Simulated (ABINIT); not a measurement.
# Quasiparticle gap of Ca2Pb (Fm-3m) in ABINIT, part 3 of 3

How does a plane-wave GW calculation on Ca2Pb (Fm-3m) run from the first input to the gap?

ABINIT 10.8.3; LDA and many-body steps on it, plane waves. Known limits of the many-body steps: not at the basis limit; model gap, bands may invert with spin-orbit coupling; mesh may overstate the screening; no spin-orbit coupling; coarse k mesh.

So far. Step 3 (Bands along the symmetry lines): The gap is 0.675 eV, as in the run before at this level. Step 4 (Empty states on the mesh, 2×2×2 mesh, 72 bands): On this mesh the gap is 0.675 eV.

**5. Screening, 2×2×2 mesh, 66 bands, screening to 87.1 eV**

The RPA dielectric matrix is built and inverted for each q.

This step: RPA screening on LDA, plane waves, norm-conserving pseudopotentials.

The input, run.abi:

```
acell 3*1.0 Angstrom
rprim 
  0.000000000000 3.801573480000 3.801573480000
  3.801573480000 0.000000000000 3.801573480000
  3.801573480000 3.801573480000 0.000000000000
ntypat 2
znucl 20 82
natom 3
typat 1 1 2
xred 
  0.750000000000 0.750000000000 0.750000000000
  0.250000000000 0.250000000000 0.250000000000
  0.000000000000 0.000000000000 0.000000000000
pp_dirpath "pseudos"
pseudos "Ca.upf, Pb.upf"
ecut 32
ngkpt 2 2 2
nshiftk 1
shiftk 0 0 0
kptopt 1
chksymbreak 0
istwfk *1
occopt 1
irdwfk 1
optdriver 3
nband 66
ecuteps 3.2
inclvkb 2
awtr 1
symchi 1
indata_prefix "in"
outdata_prefix "out"
tmpdata_prefix "tmp"
```

Launch:

```sh
OMP_NUM_THREADS=1 mpirun -n 4 abinit run.abi > log
```

Numbers of over 12 decimals in the logs are rounded to 6 here.

What it wrote:

```text
.Version 10.8.3 of ABINIT. v10.8.2 released Aug 2026.

 Symmetries : space group Fm -3 m (#225); Bravais cF (face-center cubic)
[... echo of the input left out ...]
== DATASET  1 ==================================================================
-   mpi_nproc: 4, omp_nthreads: 1 (-1 if OMP is not activated)

--- !DatasetInfo
iteration_state: {dtset: 1, }
dimensions: {natom: 3, nkpt: 3, mband: 66, nsppol: 1, nspinor: 1, nspden: 1, mpw: 6434, }
cutoff_energies: {ecut:  32.0, pawecutdg:  -1.0, }
electrons: {nelect:   4.20000000E+01, charge:   0.00000000E+00, occopt:   1.00000000E+00, tsmear:   1.00000000E-02, }

 SCREENING: Calculation of the susceptibility and dielectric matrices

 Based on a program developped by R.W. Godby, V. Olevano, G. Onida, and L. Reining.
 Incorporated in ABINIT by V. Olevano, G.-M. Rignanese, and M. Torrent.
.Using double precision arithmetic ; gwpc =  8

[... cell and pseudopotentials left out ...]
--------------------------------------------------------------------------------

 ==== K-mesh for the wavefunctions ====
 Number of points in the irreducible wedge :     3
[... list of points left out ...]
 Together with 48 symmetry operations and time-reversal symmetry
 yields     8 points in the full Brillouin Zone.

 ==== Q-mesh for the screening function ====
 Number of points in the irreducible wedge :     3
[... list of points left out ...]
 Together with 48 symmetry operations and time-reversal symmetry
 yields     8 points in the full Brillouin Zone.

 setmesh: FFT mesh size selected  =    36x   36x   36
          total number of points  =        46656

 vcoul_init : cutoff-mode = AUXILIARY_FUNCTION
 q-points for optical limit:   1
     1)      0.000010    0.000020    0.000030

- screening: taking advantage of time-reversal symmetry
- Maximum band index for partially occupied states nbvw = 21
- Remaining bands to be divided among processors   nbcw = 45
- Number of bands treated by each node ~11

 Number of electrons calculated from density =   42.0000; Expected =   42.0000
 average of density, n =  0.056641
 r_s =    1.6153
 omega_plasma =   22.9574 [eV]

 calculating chi0 at frequencies [eV] :
  1    0.000000E+00    0.000000E+00
  2    0.000000E+00    2.295736E+01

--------------------------------------------------------------------------------
  q-point number  1        q = ( 0.000000, 0.000000, 0.000000) [r.l.u.]
--------------------------------------------------------------------------------
[... chi0 elements left out ...]
 For q-point:  0.000010 0.000020 0.000030
  dielectric constant =  56.0502
  dielectric constant without local fields =  73.1616

  Average fulfillment of the sum rule on Im[epsilon] for q-point    1 :     38.68  [%]
[... wings left out ...]
  q-point number  2        q = ( 0.500000, 0.000000, 0.000000) [r.l.u.]
--------------------------------------------------------------------------------
[... chi0 elements left out ...]
  Average fulfillment of the sum rule on Im[epsilon] for q-point    2 :     45.48  [%]

 [... 1 further q-points ...]
```

The job ended after 6.7 s (4 MPI ranks of Intel Xeon Platinum 8488C (Sapphire Rapids), shared host; peak memory 0.79 GiB; 26 s of CPU time).

Numbers from this step:

```yaml
eps_infinity_with_local_fields_on_this_mesh_along_the_program_s_q_direction: 56.05
the_same_without_local_fields: 73.16
plasma_frequency: 22.96 eV
plane_waves_in_the_screening_matrix: 181
```

Local fields lower ε∞ by 23 %. On a Γ-centred mesh this coarse the value itself is usually too large, while a short band sum pulls it down.

**6. Self-energy, 2×2×2 mesh, 66 bands, screening to 87.1 eV**

The self-energy is evaluated for the states that the input lists, and the levels follow from it, in one-shot runs by the linearised quasiparticle equation.

This step: G0W0 on LDA, plane waves, norm-conserving pseudopotentials.

run.abi: that of step 5 with these lines changed.

```diff
@@ -24,8 +24,19 @@
 irdwfk 1
-optdriver 3
+optdriver 4
 nband 66
+gwcalctyp 0
+ecutsigx 32
+symsigma 1
+nkptgw 3
+kptgw 
+  0.5000000000 0.0000000000 0.0000000000
+  0.5000000000 0.5000000000 0.0000000000
+  0.0000000000 0.0000000000 0.0000000000
+bdgw 
+  20 24
+  20 23
+  19 24
 ecuteps 3.2
-inclvkb 2
-awtr 1
-symchi 1
+irdscr 1
+ppmodel 1
 indata_prefix "in"
```

What it wrote:

```text
.Version 10.8.3 of ABINIT. v10.8.2 released Aug 2026.

 Symmetries : space group Fm -3 m (#225); Bravais cF (face-center cubic)
[... echo of the input left out ...]
== DATASET  1 ==================================================================
-   mpi_nproc: 4, omp_nthreads: 1 (-1 if OMP is not activated)

--- !DatasetInfo
iteration_state: {dtset: 1, }
dimensions: {natom: 3, nkpt: 3, mband: 66, nsppol: 1, nspinor: 1, nspden: 1, mpw: 6434, }
cutoff_energies: {ecut:  32.0, pawecutdg:  -1.0, }
electrons: {nelect:   4.20000000E+01, charge:   0.00000000E+00, occopt:   1.00000000E+00, tsmear:   1.00000000E-02, }

 SIGMA: Calculation of the GW corrections

 Based on a program developped by R.W. Godby, V. Olevano, G. Onida, and L. Reining.
 Incorporated in ABINIT by V. Olevano, G.-M. Rignanese, and M. Torrent.
.Using double precision arithmetic ; gwpc =  8

[... cell and pseudopotentials left out ...]
--------------------------------------------------------------------------------

 ==== K-mesh for the wavefunctions ====
 Number of points in the irreducible wedge :     3
[... list of points left out ...]
 Together with 48 symmetry operations and time-reversal symmetry
 yields     8 points in the full Brillouin Zone.

 ==== Q-mesh for screening function ====
 Number of points in the irreducible wedge :     3
[... list of points left out ...]
 Together with 48 symmetry operations and time-reversal symmetry
 yields     8 points in the full Brillouin Zone.

 vcoul_init : cutoff-mode = AUXILIARY_FUNCTION
 q-points for optical limit:   1
     1)      0.000010    0.000020    0.000030
 setmesh: FFT mesh size selected  =    54x   54x   54
          total number of points  =       157464

 Number of electrons calculated from density =   42.0000; Expected =   42.0000
 average of density, n =  0.056641
 r_s =    1.6153
 omega_plasma =   22.9574 [eV]

 === KS Band Gaps ===
  >>>> For spin  1
   Minimum direct gap =   0.7250 [eV], located at k-point      :   0.5000  0.5000  0.0000
   Fundamental gap    =   0.6749 [eV], Top of valence bands at :   0.5000  0.0000  0.0000
                                       Bottom of conduction at :   0.5000  0.5000  0.0000
 SIGMA fundamental parameters:
 PLASMON POLE MODEL  1
 number of plane-waves for SigmaX                 6375
 number of plane-waves for SigmaC and W            181
 number of plane-waves for wavefunctions          6375
 number of bands                                    66
 number of independent spin polarizations            1
 number of spinorial components                      1
 number of k-points in IBZ                           3
 number of q-points in IBZ                           3
 number of symmetry operations                      48
 number of k-points in BZ                            8
 number of q-points in BZ                            8
 number of frequencies for dSigma/dE                 9
 frequency step for dSigma/dE [eV]                0.25
 number of omega for Sigma on real axis              0
 max omega for Sigma on real axis  [eV]           0.00
 zcut for avoiding poles [eV]                     0.10

 EPSILON^-1 parameters (SCR file):
 dimension of the eps^-1 matrix on file            181
 dimension of the eps^-1 matrix used               181
 number of plane-waves for wavefunctions          6375
 number of bands                                    66
 number of q-points in IBZ                           3
 number of frequencies                               2
 number of real frequencies                          1
 number of imag frequencies                          1

 matrix elements of self-energy operator (all in [eV])

 Perturbative Calculation

--- !SelfEnergy_ee
iteration_state: {dtset: 1, }
kpoint     : [   0.500,    0.000,    0.000, ]
spin       : 1
KS_gap     :    2.087
QP_gap     :    2.420
Delta_QP_KS:    0.334
data: !SigmaeeData |
     Band     E0 <VxcDFT>   SigX SigC(E0)      Z dSigC/dE  Sig(E)    E-E0       E
       20   4.456 -10.927 -11.589   1.252   0.785  -0.274 -10.464   0.463   4.919
       21   4.456 -10.927 -11.589   1.252   0.785  -0.274 -10.464   0.463   4.919
       22   6.543  -9.351  -4.699  -3.625   0.776  -0.289  -8.554   0.797   7.339
       23   6.712 -10.739  -5.197  -4.024   0.764  -0.309  -9.580   1.159   7.871
       24   6.712 -10.739  -5.197  -4.024   0.764  -0.309  -9.580   1.159   7.871

--- !SelfEnergy_ee
iteration_state: {dtset: 1, }
kpoint     : [   0.500,    0.500,    0.000, ]
spin       : 1
KS_gap     :    0.725
QP_gap     :    1.090
Delta_QP_KS:    0.365
data: !SigmaeeData |
     Band     E0 <VxcDFT>   SigX SigC(E0)      Z dSigC/dE  Sig(E)    E-E0       E
       20   4.406 -10.333 -11.452   1.405   0.787  -0.270 -10.107   0.226   4.632
       21   4.406 -10.333 -11.452   1.405   0.787  -0.270 -10.107   0.226   4.632
       22   5.131  -7.997  -3.841  -3.405   0.788  -0.269  -7.405   0.591   5.722
       23   5.940 -10.456  -5.242  -3.815   0.773  -0.293  -9.374   1.082   7.022

--- !SelfEnergy_ee
iteration_state: {dtset: 1, }
kpoint     : [   0.000,    0.000,    0.000, ]
spin       : 1
KS_gap     :    1.113
QP_gap     :    1.374
Delta_QP_KS:    0.261
data: !SigmaeeData |
     Band     E0 <VxcDFT>   SigX SigC(E0)      Z dSigC/dE  Sig(E)    E-E0       E
       19   4.241 -10.848 -11.304   1.135   0.783  -0.276 -10.316   0.532   4.773
       20   4.241 -10.848 -11.304   1.135   0.783  -0.276 -10.316   0.532   4.773
       21   4.241 -10.848 -11.304   1.135   0.783  -0.276 -10.316   0.532   4.773
       22   5.354  -9.002  -4.784  -3.218   0.794  -0.260  -8.209   0.793   6.147
       23   6.275 -11.800  -5.818  -4.095   0.764  -0.308 -10.357   1.442   7.717
       24   6.275 -11.800  -5.818  -4.095   0.764  -0.308 -10.357   1.442   7.717

 New Fermi energy :        1.955308E-01 Ha ,    5.320665E+00 eV

 === QP Band Gaps ===
  >>>> For spin  1
   Minimum direct gap =   1.0902 [eV], located at k-point      :   0.5000  0.5000  0.0000
   Fundamental gap    =   0.8027 [eV], Top of valence bands at :   0.5000  0.0000  0.0000
                                       Bottom of conduction at :   0.5000  0.5000  0.0000

== END DATASET(S) ==============================================================
================================================================================

 -outvars: echo values of variables after computation  --------
           etotal      0.0000000000E+00
            nband          66
             nkpt           3
          spgroup         225
 [... the other variables as echoed above ...]

 Calculation completed.
```

Elapsed: 5.7 s, on 4 MPI ranks; peak memory 0.88 GiB; 22 s of CPU time.

This step gave:

```
G0W0 gap on the points computed              : 0.8030 eV
starting gap on the mesh                     : 0.6748 eV
k of the valence top                         : 0.5, 0, 0
k of the conduction bottom                   : 0.5, 0.5, 0
Z at the valence top                         : 0.785
Z at the conduction bottom                   : 0.788
least direct G0W0 gap on the computed points : 1.090 eV
```

The gap on the mesh goes from 0.67 eV to 0.80 eV, a correction of +0.13 eV.

Limits: finite bands, cutoff and mesh; model gap, bands may invert with spin-orbit coupling; no spin-orbit coupling; coarse k mesh. v1 is the top filled band, c1 the lowest empty one. Levels before and after the correction, in eV, zero at the valence-band top of each column:

|  | conduction bottom | valence top |
| --- | --- | --- |
| Kohn-Sham | 0.67 | 0.00 |
| G0W0 | 0.80 | 0.00 |

|  | level | energy (eV) |
| --- | --- | --- |
| Kohn-Sham | (0.5 0 0) v2-v1 | 0.000 |
| Kohn-Sham | (0.5 0 0) c1 | 2.087 |
| Kohn-Sham | (0.5 0 0) c2-c3 | 2.256 |
| Kohn-Sham | (0.5 0.5 0) v2-v1 | -0.050 |
| Kohn-Sham | (0.5 0.5 0) c1 | 0.675 |
| Kohn-Sham | (0.5 0.5 0) c2 | 1.484 |
| G0W0 | (0.5 0 0) v2-v1 | 0.000 |
| G0W0 | (0.5 0 0) c1 | 2.420 |
| G0W0 | (0.5 0 0) c2-c3 | 2.952 |
| G0W0 | (0.5 0.5 0) v2-v1 | -0.287 |
| G0W0 | (0.5 0.5 0) c1 | 0.803 |
| G0W0 | (0.5 0.5 0) c2 | 2.103 |

**7. Where the time went**

Times are wall times on 4 MPI ranks of Intel Xeon Platinum 8488C (Sapphire Rapids), shared host, good to a factor of about two.

| step | time | share | memory (GiB) |
| --- | --- | --- | --- |
| ground state | 30 s | 20 % | 0.45 |
| bands along the symmetry lines | 97 s | 63 % | 0.46 |
| empty states on the mesh | 14 s | 9 % | 0.35 |
| screening | 6.7 s | 4 % | 0.79 |
| self-energy | 5.7 s | 4 % | 0.88 |

**8. Summary of results**

| Quantity | Value |
| --- | --- |
| LDA gap | 0.67 eV, indirect |
| G0W0 gap on the mesh | 0.80 eV |
| GW settings | 2×2×2 mesh, 66 bands, screening to 87.1 eV, Godby-Needs plasmon pole |
| known limits | not at the basis limit; model gap, bands may invert with spin-orbit coupling; mesh may overstate the screening; no spin-orbit coupling; coarse k mesh |

In words: G0W0 moves the gap on the mesh from 0.67 eV to 0.80 eV (+0.13 eV), with Z of 0.79 and 0.79 at the edges. Local fields lower the RPA ε∞ on this mesh from 73.16 to 56.05; a Γ-centred mesh this coarse tends to raise both, most where the direct gap is narrow, while a short band sum lowers them. The dearest step here is «bands along the symmetry lines». Bands and cutoff are finite, so the gap is not at the basis limit. The miss can reach some tenths of an eV and take either sign; the mesh is an error of its own. The 2×2×2 mesh is coarse for this cell, which bears on the long-range parts of exchange and screening. Where an edge is built on 6p states of lead, bismuth or thallium, scalar-relativistic gaps usually stand too wide, by a few tenths to over one eV. With atoms this heavy and so narrow a gap, spin-orbit coupling can invert the bands. These scalar-relativistic gaps are then model values, not to be set against experiment, and a spin-orbit change taken from DFT can't simply be added. The RPA ε∞ on this mesh reaches over 25; with a narrow direct gap a coarse mesh can overstate it, and the correction is then too small.

[Paths, hosts, dates, memory and timing lines, banners, echoed tables and standing remarks are left out of the program output.]

[Logs are printed without paths, hosts, clocks, repeated set-up lines and the standing remarks that a program may print on its own settings, such as how far it seeks lower states.]

[Runs of the session that timed out or met a known fault of the program may be left out.]

[Hosts, paths, dates, database ids (printed as entryN), source tags and the programs' standing remarks are cut or masked in the printed files.]

[G0W0 gaps are taken among the corrected bands and points alone; a level outside them can change the order at an edge.]

[Where the unnamed code stands beside ABINIT at settings called matched, ABINIT's density can come from a denser mesh and the files from another edition; pairs whose starting gaps differed by over 0.03 eV were left out, so agreement reads better than it is.]
